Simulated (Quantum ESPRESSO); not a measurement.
# MgO (Periclase): functionals and potentials for phonons, part 2 of 5

Aim: how far do the phonons of MgO (Periclase) hang on the functional and the potentials?

Quantum ESPRESSO 7.5; DFT LDA, scalar-relativistic, plane waves, PseudoDojo norm-conserving pseudopotentials.

So far. Step 2 (A first look): A gap of 4.7 eV opens on this mesh, so the crystal is taken as an insulator; the start stands at -6.5 GPa. Step 4 (Ground state): The cell stands at -0.064 GPa, close enough for phonons.

The database entry behind the starting cell differs from later determinations by our own check (about 0.1 % long), so it need not match the best structure at ambient conditions.

**5. Linear response at Γ**

At q = 0 one unit cell holds all displacements; symmetry groups them into irreducible representations that are solved one by one. The response to a field gives ε∞ and the Born charges, which polar modes need.

ph.in

```
phonons
&INPUTPH
  prefix = 'x'
  outdir = './tmp'
  fildyn = 'g.dyn'
  tr2_ph = 1.0d-18
  epsil  = .true.
/
0.000000000000 0.000000000000 0.000000000000
```

Run with:

```console
$ OMP_NUM_THREADS=1 mpirun -n 4 ph.x -nk 4 -in ph.in > ph.out
```

Output:

```text
[banners, grids, parts of the stress and lines that vanish by symmetry left out]
[banner, memory and clock lines left out]
Program PHONON v.7.5

     ./tmp/x.save/

     IMPORTANT: XC functional enforced from input :
     Exchange-correlation= PW
                           (   1   4   0   0   0   0   0)
     Any further DFT definition will be discarded
     Please, verify this is what you really want

     G-vector sticks info

     Reading collected, re-writing distributed wavefunctions in ./tmp/

     Number and degeneracy of irreps per q-point
       N         xq(1)         xq(2)         xq(3)   N irreps
       1   0.000000000   0.000000000   0.000000000       2
        3   3

     Calculation of q =    0.0000000   0.0000000   0.0000000

     phonons

     bravais-lattice index     =            0
     lattice parameter (alat)  =       5.5592  a.u.
     unit-cell volume          =     121.4838 (a.u.)^3
     number of atoms/cell      =            2
     number of atomic types    =            2
     kinetic-energy cut-off    =      84.0000  Ry
     charge density cut-off    =     336.0000  Ry
     convergence threshold     =      1.0E-18
     beta                      =       0.7000
     number of iterations used =            4
     Exchange-correlation= PW
                           (   1   4   0   0   0   0   0)

     celldm(1)=    5.55919  celldm(2)=    0.00000  celldm(3)=    0.00000
     celldm(4)=    0.00000  celldm(5)=    0.00000  celldm(6)=    0.00000

     crystal axes: (cart. coord. in units of alat)
               a(1) = ( -0.7071  0.0000  0.7071 )
               a(2) = (  0.0000  0.7071  0.7071 )
               a(3) = ( -0.7071  0.7071  0.0000 )

     reciprocal axes: (cart. coord. in units 2 pi/alat)
               b(1) = ( -0.7071 -0.7071  0.7071 )
               b(2) = (  0.7071  0.7071  0.7071 )
               b(3) = ( -0.7071  0.7071 -0.7071 )

     Atoms inside the unit cell:

     Cartesian axes

     site n.  atom      mass           positions (alat units)
        1  Mg     24.3050   tau(    1) = (    0.00000    0.00000    0.00000  )
        2  O      15.9990   tau(    2) = (   -0.70711    0.70711    0.70711  )

     Computing dynamical matrix for
                    q = (   0.0000000   0.0000000   0.0000000 )

     49 Sym.Ops. (with q -> -q+G )

     G cutoff =  263.0279  (  12627 G-vectors)     FFT grid: ( 36, 36, 36)
     number of k points=    72
                       cart. coord. in units 2pi/alat
        k(    1) = (   0.0000000   0.0000000   0.0000000), wk =   0.0011574
        k(    2) = (  -0.0589256   0.0589256  -0.0589256), wk =   0.0092593
        k(    3) = (  -0.1178511   0.1178511  -0.1178511), wk =   0.0092593
        [... further k-points left out ...]

     PseudoPot. # 1 for Mg read from file:
     ./pseudo/Mg.upf
     Pseudo is Norm-conserving, Zval = 10.0
     Using radial grid of 1510 points,  4 beta functions with:
                l(1) =   0
                l(2) =   0
                l(3) =   1
                l(4) =   1

     PseudoPot. # 2 for O  read from file:
     ./pseudo/O.upf
     Pseudo is Norm-conserving + core correction, Zval =  6.0
     Using radial grid of  926 points,  5 beta functions with:
                l(1) =   0
                l(2) =   0
                l(3) =   1
                l(4) =   1
                l(5) =   2

     Mode symmetry, O_h (m-3m)  point group:

     Electric field:
     Dielectric constant
     Born effective charges as d Force / d E

     Atomic displacements:
     There are    2 irreducible representations

     Representation     1      3 modes -  To be done

     Representation     2      3 modes -  To be done

     Alpha used in Ewald sum =   2.8000

     Electric Fields Calculation

      iter #   1   av.it.:   6.0
      thresh= 1.000E-02 alpha_mix =  0.700 |ddv_scf|^2 =  1.726E-08

      iter #   2   av.it.:  11.4
      thresh= 1.314E-05 alpha_mix =  0.700 |ddv_scf|^2 =  1.868E-10

      iter #   3   av.it.:  11.6
      thresh= 1.367E-06 alpha_mix =  0.700 |ddv_scf|^2 =  1.304E-11

      iter #   4   av.it.:  11.7
      thresh= 3.611E-07 alpha_mix =  0.700 |ddv_scf|^2 =  1.757E-13

      iter #   5   av.it.:  11.5
      thresh= 4.191E-08 alpha_mix =  0.700 |ddv_scf|^2 =  6.472E-16

      iter #   6   av.it.:  11.7
      thresh= 2.544E-09 alpha_mix =  0.700 |ddv_scf|^2 =  2.354E-18

      iter #   7   av.it.:  12.1
      thresh= 1.534E-10 alpha_mix =  0.700 |ddv_scf|^2 =  4.516E-20

     End of electric fields calculation

          Dielectric constant in cartesian axis

          (       3.171331136      -0.000000000      -0.000000000 )
          (      -0.000000000       3.171331136       0.000000000 )
          (      -0.000000000       0.000000000       3.171331136 )

          Effective charges (d Force / dE) in cartesian axis without acoustic sum rule applied (asr)

           atom    1  Mg    Mean Z*:        1.97186
      Ex  (        1.97186        0.00000        0.00000 )
      Ey  (        0.00000        1.97186       -0.00000 )
      Ez  (        0.00000       -0.00000        1.97186 )
           atom    2  O     Mean Z*:       -1.97159
      Ex  (       -1.97159       -0.00000        0.00000 )
      Ey  (       -0.00000       -1.97159       -0.00000 )
      Ez  (        0.00000       -0.00000       -1.97159 )

          Effective charges Sum: Mean:        0.00027
              0.00027        0.00000        0.00000
              0.00000        0.00027       -0.00000
              0.00000       -0.00000        0.00027

          Effective charges (d Force / dE) in cartesian axis with asr applied:
           atom    1  Mg    Mean Z*:        1.97173
      E*x (        1.97173        0.00000        0.00000 )
      E*y (        0.00000        1.97173       -0.00000 )
      E*z (        0.00000       -0.00000        1.97173 )
           atom    2  O     Mean Z*:       -1.97173
      E*x (       -1.97173       -0.00000       -0.00000 )
      E*y (       -0.00000       -1.97173        0.00000 )
      E*z (       -0.00000        0.00000       -1.97173 )

     Representation #   1 modes #   1   2   3

     Self-consistent Calculation

      iter #   1   av.it.:   7.0
      thresh= 1.000E-02 alpha_mix =  0.700 |ddv_scf|^2 =  1.123E-06

      iter #   2   av.it.:  11.8
      thresh= 1.060E-04 alpha_mix =  0.700 |ddv_scf|^2 =  5.872E-09

      iter #   3   av.it.:  11.8
      thresh= 7.663E-06 alpha_mix =  0.700 |ddv_scf|^2 =  1.341E-10

      iter #   4   av.it.:  11.8
      thresh= 1.158E-06 alpha_mix =  0.700 |ddv_scf|^2 =  1.065E-12

      iter #   5   av.it.:  12.0
      thresh= 1.032E-07 alpha_mix =  0.700 |ddv_scf|^2 =  8.518E-16

      iter #   6   av.it.:  12.3
      thresh= 2.919E-09 alpha_mix =  0.700 |ddv_scf|^2 =  2.092E-17

      iter #   7   av.it.:  12.5
      thresh= 4.574E-10 alpha_mix =  0.700 |ddv_scf|^2 =  9.031E-20

     End of self-consistent calculation

     Convergence has been achieved

     Representation #   2 modes #   4   5   6

     Self-consistent Calculation

      iter #   1   av.it.:   7.8
      thresh= 1.000E-02 alpha_mix =  0.700 |ddv_scf|^2 =  4.370E-06

      iter #   2   av.it.:  11.9
      thresh= 2.090E-04 alpha_mix =  0.700 |ddv_scf|^2 =  1.825E-08

      iter #   3   av.it.:  12.3
      thresh= 1.351E-05 alpha_mix =  0.700 |ddv_scf|^2 =  8.709E-11

      iter #   4   av.it.:  12.1
      thresh= 9.332E-07 alpha_mix =  0.700 |ddv_scf|^2 =  5.190E-12

      iter #   5   av.it.:  12.2
      thresh= 2.278E-07 alpha_mix =  0.700 |ddv_scf|^2 =  2.987E-14

      iter #   6   av.it.:  12.1
      thresh= 1.728E-08 alpha_mix =  0.700 |ddv_scf|^2 =  4.350E-17

      iter #   7   av.it.:  11.8
      thresh= 6.596E-10 alpha_mix =  0.700 |ddv_scf|^2 =  3.111E-18

      iter #   8   av.it.:  12.3
      thresh= 1.764E-10 alpha_mix =  0.700 |ddv_scf|^2 =  5.435E-21

     End of self-consistent calculation

     Convergence has been achieved

     Number of q in the star =    1
     List of q in the star:
          1   0.000000000   0.000000000   0.000000000

          Dielectric constant in cartesian axis

          (       3.171331136      -0.000000000      -0.000000000 )
          (      -0.000000000       3.171331136       0.000000000 )
          (      -0.000000000       0.000000000       3.171331136 )

          Effective charges (d Force / dE) in cartesian axis without acoustic sum rule applied (asr)

           atom    1  Mg    Mean Z*:        1.97186
      Ex  (        1.97186        0.00000        0.00000 )
      Ey  (        0.00000        1.97186       -0.00000 )
      Ez  (        0.00000       -0.00000        1.97186 )
           atom    2  O     Mean Z*:       -1.97159
      Ex  (       -1.97159       -0.00000        0.00000 )
      Ey  (       -0.00000       -1.97159       -0.00000 )
      Ez  (        0.00000       -0.00000       -1.97159 )

          Effective charges Sum: Mean:        0.00027
              0.00027        0.00000        0.00000
              0.00000        0.00027       -0.00000
              0.00000       -0.00000        0.00027

          Effective charges (d Force / dE) in cartesian axis with asr applied:
           atom    1  Mg    Mean Z*:        1.97173
      E*x (        1.97173        0.00000        0.00000 )
      E*y (        0.00000        1.97173       -0.00000 )
      E*z (        0.00000       -0.00000        1.97173 )
           atom    2  O     Mean Z*:       -1.97173
      E*x (       -1.97173       -0.00000       -0.00000 )
      E*y (       -0.00000       -1.97173        0.00000 )
      E*z (       -0.00000        0.00000       -1.97173 )

     Diagonalizing the dynamical matrix

     q = (    0.000000000   0.000000000   0.000000000 )

 **************************************************************************
     freq (    1) =       0.094172 [THz] =       3.141242 [cm-1]
     freq (    2) =       0.094172 [THz] =       3.141242 [cm-1]
     freq (    3) =       0.094172 [THz] =       3.141242 [cm-1]
     freq (    4) =      12.266640 [THz] =     409.171080 [cm-1]
     freq (    5) =      12.266640 [THz] =     409.171080 [cm-1]
     freq (    6) =      12.266640 [THz] =     409.171080 [cm-1]
 **************************************************************************

     Mode symmetry, O_h (m-3m)  point group:

     freq (   1-   3) =          3.1  [cm-1]   --> T_1u G_15  G_4- I
     freq (   4-   6) =        409.2  [cm-1]   --> T_1u G_15  G_4- I
```

Run time: 2.1 min. Hardware: 4 MPI ranks of Arm Neoverse V1, shared host; 8.4 min of CPU time.

Numbers from this step:

| Property | Result |
| --- | --- |
| miss of the charge sum rule | 2.70e-4 e |
| largest acoustic frequency at the zone centre before the sum rule | 3.14 cm⁻¹ |
| highest optical zone-centre mode (no LO-TO term) | 409.2 cm⁻¹ |
| lowest optical zone-centre mode | 409.2 cm⁻¹ |
| mean high-frequency dielectric constant | 3.171 |
| largest Born charge in size (third of the trace) | 1.972 e |

Born charge (rows field, columns displacement), before the sum rule (e), principal values of the symmetric part by kind of site:

| atom | atoms with these values | low | middle | high | mean |
| --- | --- | --- | --- | --- | --- |
| Mg1 | 1 | 1.97 | 1.97 | 1.97 | 1.97 |
| O2 | 1 | -1.97 | -1.97 | -1.97 | -1.97 |

In full for Mg1:

```
1.97 0.00 0.00
0.00 1.97 0.00
0.00 0.00 1.97
```

High-frequency dielectric tensor:

```
3.17 0.00 0.00
0.00 3.17 0.00
0.00 0.00 3.17
```

The acoustic modes at Γ come out as far as 3.1 cm⁻¹ from zero, where they should vanish, a small numerical error; the Born charges miss their sum rule by 2.7e-4 e, which is good.

**6. Modes with the sum rule**

A rigid shift of the crystal must cost nothing, but grids and finite bases break this; the acoustic sum rule is imposed before the matrix is diagonalised again. With Born charges the intensities follow, and the static dielectric tensor.

dynmat.in

```
&INPUT
  fildyn = 'g.dyn'
  asr    = 'simple'
  fileig = 'dynmat.eig'
  lperm  = .true.
/
```

Run with:

```console
$ dynmat.x -in dynmat.in > dynmat.out
```

Output:

```text
[banner, memory and clock lines left out]
Program DYNMAT v.7.5

     Reading Dynamical Matrix from file g.dyn
     ...Force constants read
     ...epsilon and Z* read
     A direction for q was not specified:TO-LO splitting will be absent

     Polarizability (A^3 units)
     multiply by 0.580121 for Clausius-Mossotti correction
         3.110556   -0.000000   -0.000000
        -0.000000    3.110556    0.000000
        -0.000000    0.000000    3.110556

     IR activities are in (D/A)^2/amu units

# mode   [cm-1]    [THz]      IR
    1     -0.00   -0.0000    0.0000
    2     -0.00   -0.0000    0.0000
    3      0.00    0.0000    0.0000
    4    409.16   12.2664    9.2965
    5    409.16   12.2664    9.2965
    6    409.16   12.2664    9.2965

Electronic dielectric permittivity tensor (relative, adimensional)
         3.171331   -0.000000   -0.000000
        -0.000000    3.171331    0.000000
        -0.000000    0.000000    3.171331

 ... with zone-center polar mode contributions
         9.750352   -0.000000    0.000000
        -0.000000    9.750352    0.000000
         0.000000    0.000000    9.750352
```

It took 0.46 s on 1 thread.

Read from the output:

| Property | Result |
| --- | --- |
| mean static dielectric constant | 9.750 |

Unit eigenvectors of the mass-weighted matrix after the sum rule; no LO-TO term. Modes at Γ, with each element's share of the kinetic energy:

| mode | frequency (cm⁻¹) | symmetry | Mg % | O % |
| --- | --- | --- | --- | --- |
| 1 | 0.0 | acoustic | 60 | 40 |
| 2 | 0.0 | acoustic | 60 | 40 |
| 3 | 0.0 | acoustic | 60 | 40 |
| 4 | 409.2 | T1u | 40 | 60 |
| 5 | 409.2 | T1u | 40 | 60 |
| 6 | 409.2 | T1u | 40 | 60 |

Displacements in mode 5 (409.2 cm⁻¹), the largest set to 1:
```
Mg1  0.00  0.00 -0.66
O2   0.00  0.00  1.00
```

Degenerate modes summed, no LO-TO term. Infrared lines, with heights relative to the strongest:

| position (cm⁻¹) | lines merged | label | IR intensity, relative |
| --- | --- | --- | --- |
| 409 | 3 | T1u | 100 |

Static dielectric tensor (ions relaxed, fixed cell):

```
9.75 0.00 0.00
0.00 9.75 0.00
0.00 0.00 9.75
```

The rule moves no optical mode by more than 0.1 cm⁻¹.

**7. The LO-TO splitting (1 0 0)**

A longitudinal polar mode sets up a macroscopic field that stiffens it; the term hangs on the direction from which q goes to zero.

dynmat.in

```
&INPUT
  fildyn = 'g.dyn'
  asr    = 'simple'
  fileig = 'dynmat.eig'
  q(1)   = 1.0
  q(2)   = 0.0
  q(3)   = 0.0
/
```

Run with:

```console
$ dynmat.x -in dynmat.in > dynmat.out
```

Output:

```text
[banner, memory and clock lines left out]
Program DYNMAT v.7.5

     Reading Dynamical Matrix from file g.dyn
     ...Force constants read
     ...epsilon and Z* read

     Polarizability (A^3 units)
     multiply by 0.580121 for Clausius-Mossotti correction
         3.110556   -0.000000   -0.000000
        -0.000000    3.110556    0.000000
        -0.000000    0.000000    3.110556

     IR activities are in (D/A)^2/amu units

# mode   [cm-1]    [THz]      IR
    1     -0.00   -0.0000    0.0000
    2     -0.00   -0.0000    0.0000
    3      0.00    0.0000    0.0000
    4    409.16   12.2664    9.2965
    5    409.16   12.2664    9.2965
    6    717.44   21.5083    9.2965
```

Run time: 0.46 s. Hardware: 1 thread.

Read from the output:

```yaml
highest_mode_moved_by_the_lo_to_term: 717.4 cm⁻¹
```

Zone-centre frequencies as printed; negative means imaginary. Modes:

| mode | frequency (cm⁻¹) |
| --- | --- |
| 1 | 0 |
| 2 | 0 |
| 3 | 0 |
| 4 | 409.2 |
| 5 | 409.2 |
| 6 | 717.4 |

The field moves one mode, from 409 to 717 cm⁻¹; the others stay.

**8. Relaxing the cell and atoms, PBEsol, PseudoDojo NC**

Each level has its own equilibrium cell, and frequencies belong to that cell.

The potential files change with the level, under the same file names as before.

This step: DFT PBEsol, scalar-relativistic, plane waves, PseudoDojo norm-conserving pseudopotentials (Quantum ESPRESSO 7.5).

relax.in

```
&CONTROL
  calculation   = 'vc-relax'
  prefix        = 'x'
  outdir        = './tmp'
  pseudo_dir    = './pseudo'
  tprnfor       = .true.
  tstress       = .true.
  forc_conv_thr = 2.0d-05
  etot_conv_thr = 1.0d-07
  nstep         = 40
/
&SYSTEM
  ibrav       = 0
  nat         = 2
  ntyp        = 2
  ecutwfc     = 101
  occupations = 'fixed'
  nbnd        = 10
/
&ELECTRONS
  conv_thr         = 1.0d-11
  mixing_beta      = 0.7
  electron_maxstep = 100
/
&IONS
/
&CELL
  press_conv_thr = 0.2
/
ATOMIC_SPECIES
 Mg     24.3050  Mg.upf
 O      15.9990  O.upf
CELL_PARAMETERS angstrom
    -2.080162565    0.000000000    2.080162565
     0.000000000    2.080162565    2.080162565
    -2.080162565    2.080162565    0.000000000
ATOMIC_POSITIONS crystal
 Mg     0.000000000   0.000000000   0.000000000
 O      0.500000000   0.500000000   0.500000000
K_POINTS automatic
 10 10 10 0 0 0
```

Run with:

```console
$ OMP_NUM_THREADS=1 mpirun -n 4 pw.x -nk 4 -in relax.in > relax.out
```

Output:

```text
[banners, grids, parts of the stress and lines that vanish by symmetry left out]
[banner, memory and clock lines left out]
Program PWSCF v.7.5

[...]
kinetic-energy cutoff     =     101.0000  Ry
     charge density cutoff     =     404.0000  Ry
     scf convergence threshold =      1.0E-11
[...]
energy convergence thresh.=      1.0E-07
     force convergence thresh. =      2.0E-05
     press convergence thresh. =      2.0E-01
     Exchange-correlation= PBESOL
                           (   1   4  10   8   0   0   0)
[...]
48 Sym. Ops., with inversion, found
[...]
number of k points=    47
[...]
End of self-consistent calculation
[...]
highest occupied, lowest unoccupied level (ev):     8.4008   13.4339
!    total energy              =    -151.82321327 Ry
[...]
convergence has been achieved in   9 iterations
[...]
kinetic-energy cutoff     =     101.0000  Ry
     charge density cutoff     =     404.0000  Ry
     scf convergence threshold =      1.0E-13
[...]
press convergence thresh. =      2.0E-01
     Exchange-correlation= PBESOL
                           (   1   4  10   8   0   0   0)
[...]
48 Sym. Ops., with inversion, found
[...]
number of k points=    47
[...]
End of self-consistent calculation
[...]
highest occupied, lowest unoccupied level (ev):     7.9195   12.5710
!    total energy              =    -151.82424020 Ry
[...]
convergence has been achieved in  14 iterations
[...]
atom    1 type  1   force =    -0.00000000   -0.00000000    0.00000000
     atom    2 type  2   force =    -0.00000000    0.00000000   -0.00000000
     Total force =     0.000000     Total SCF correction =     0.000000
[...]
total   stress  (Ry/bohr**3)                   (kbar)     P=        0.04
[...]
XML data file, charge density, pseudopotentials, collected wavefunctions
```

Wall time 21 s (4 MPI ranks); 82 s of CPU time.

Relaxation path:

| step | energy less that of the first step (eV) | largest force (eV/Å) | pressure (GPa) | volume (Å³) |
| --- | --- | --- | --- | --- |
| 1 | 0.0000 | 0.0000 | 6.55 | 18.00 |
| 2 | -0.0137 | 0.0000 | 0.83 | 18.61 |
| 3 | -0.0140 | 0.0000 | 0.05 | 18.70 |
| 4 | -0.0140 | 0.0000 | 0.00 | 18.71 |
| 5 | -0.0140 | 0.0000 | 0.00 | 18.71 |

| conventional cell, symmetrised | before | after | change |
| --- | --- | --- | --- |
| a (Å) | 4.160 | 4.214 | +1.3 % |
| b (Å) | 4.160 | 4.214 | +1.3 % |
| c (Å) | 4.160 | 4.214 | +1.3 % |
| volume (Å³/atom) | 9.00 | 9.35 | +3.9 % |

Final coordinates:

```cif
data_structure
_symmetry_space_group_name_H-M 'P 1'
_symmetry_Int_Tables_number 1
_cell_length_a 2.9797
_cell_length_b 2.9797
_cell_length_c 2.9797
_cell_angle_alpha 60.000
_cell_angle_beta 60.000
_cell_angle_gamma 60.000
_cell_volume 18.71
loop_
_atom_site_label
_atom_site_type_symbol
_atom_site_fract_x
_atom_site_fract_y
_atom_site_fract_z
_atom_site_occupancy
Mg1 Mg 0.00000 0.00000 0.00000 1
O2 O 0.50000 0.50000 0.50000 1
```

This step gave:

| Property | Result |
| --- | --- |
| volume per atom | 9.354 Å³ |
| pressure | 0.004 GPa |
| gap on the k-mesh | 4.651 eV |

The volume changes by +3.9 % from the cell with which this run began.

[end of part 2 of 5]

[Host names and launcher messages were left out of these logs when they were recorded.]

[Logs are printed without paths, hosts, clocks, repeated set-up lines and the standing remarks that a program may print on its own settings, such as how far it seeks lower states.]

[Hosts, paths, dates, database ids (printed as entryN), source tags and the programs' standing remarks are cut or masked in the printed files.]
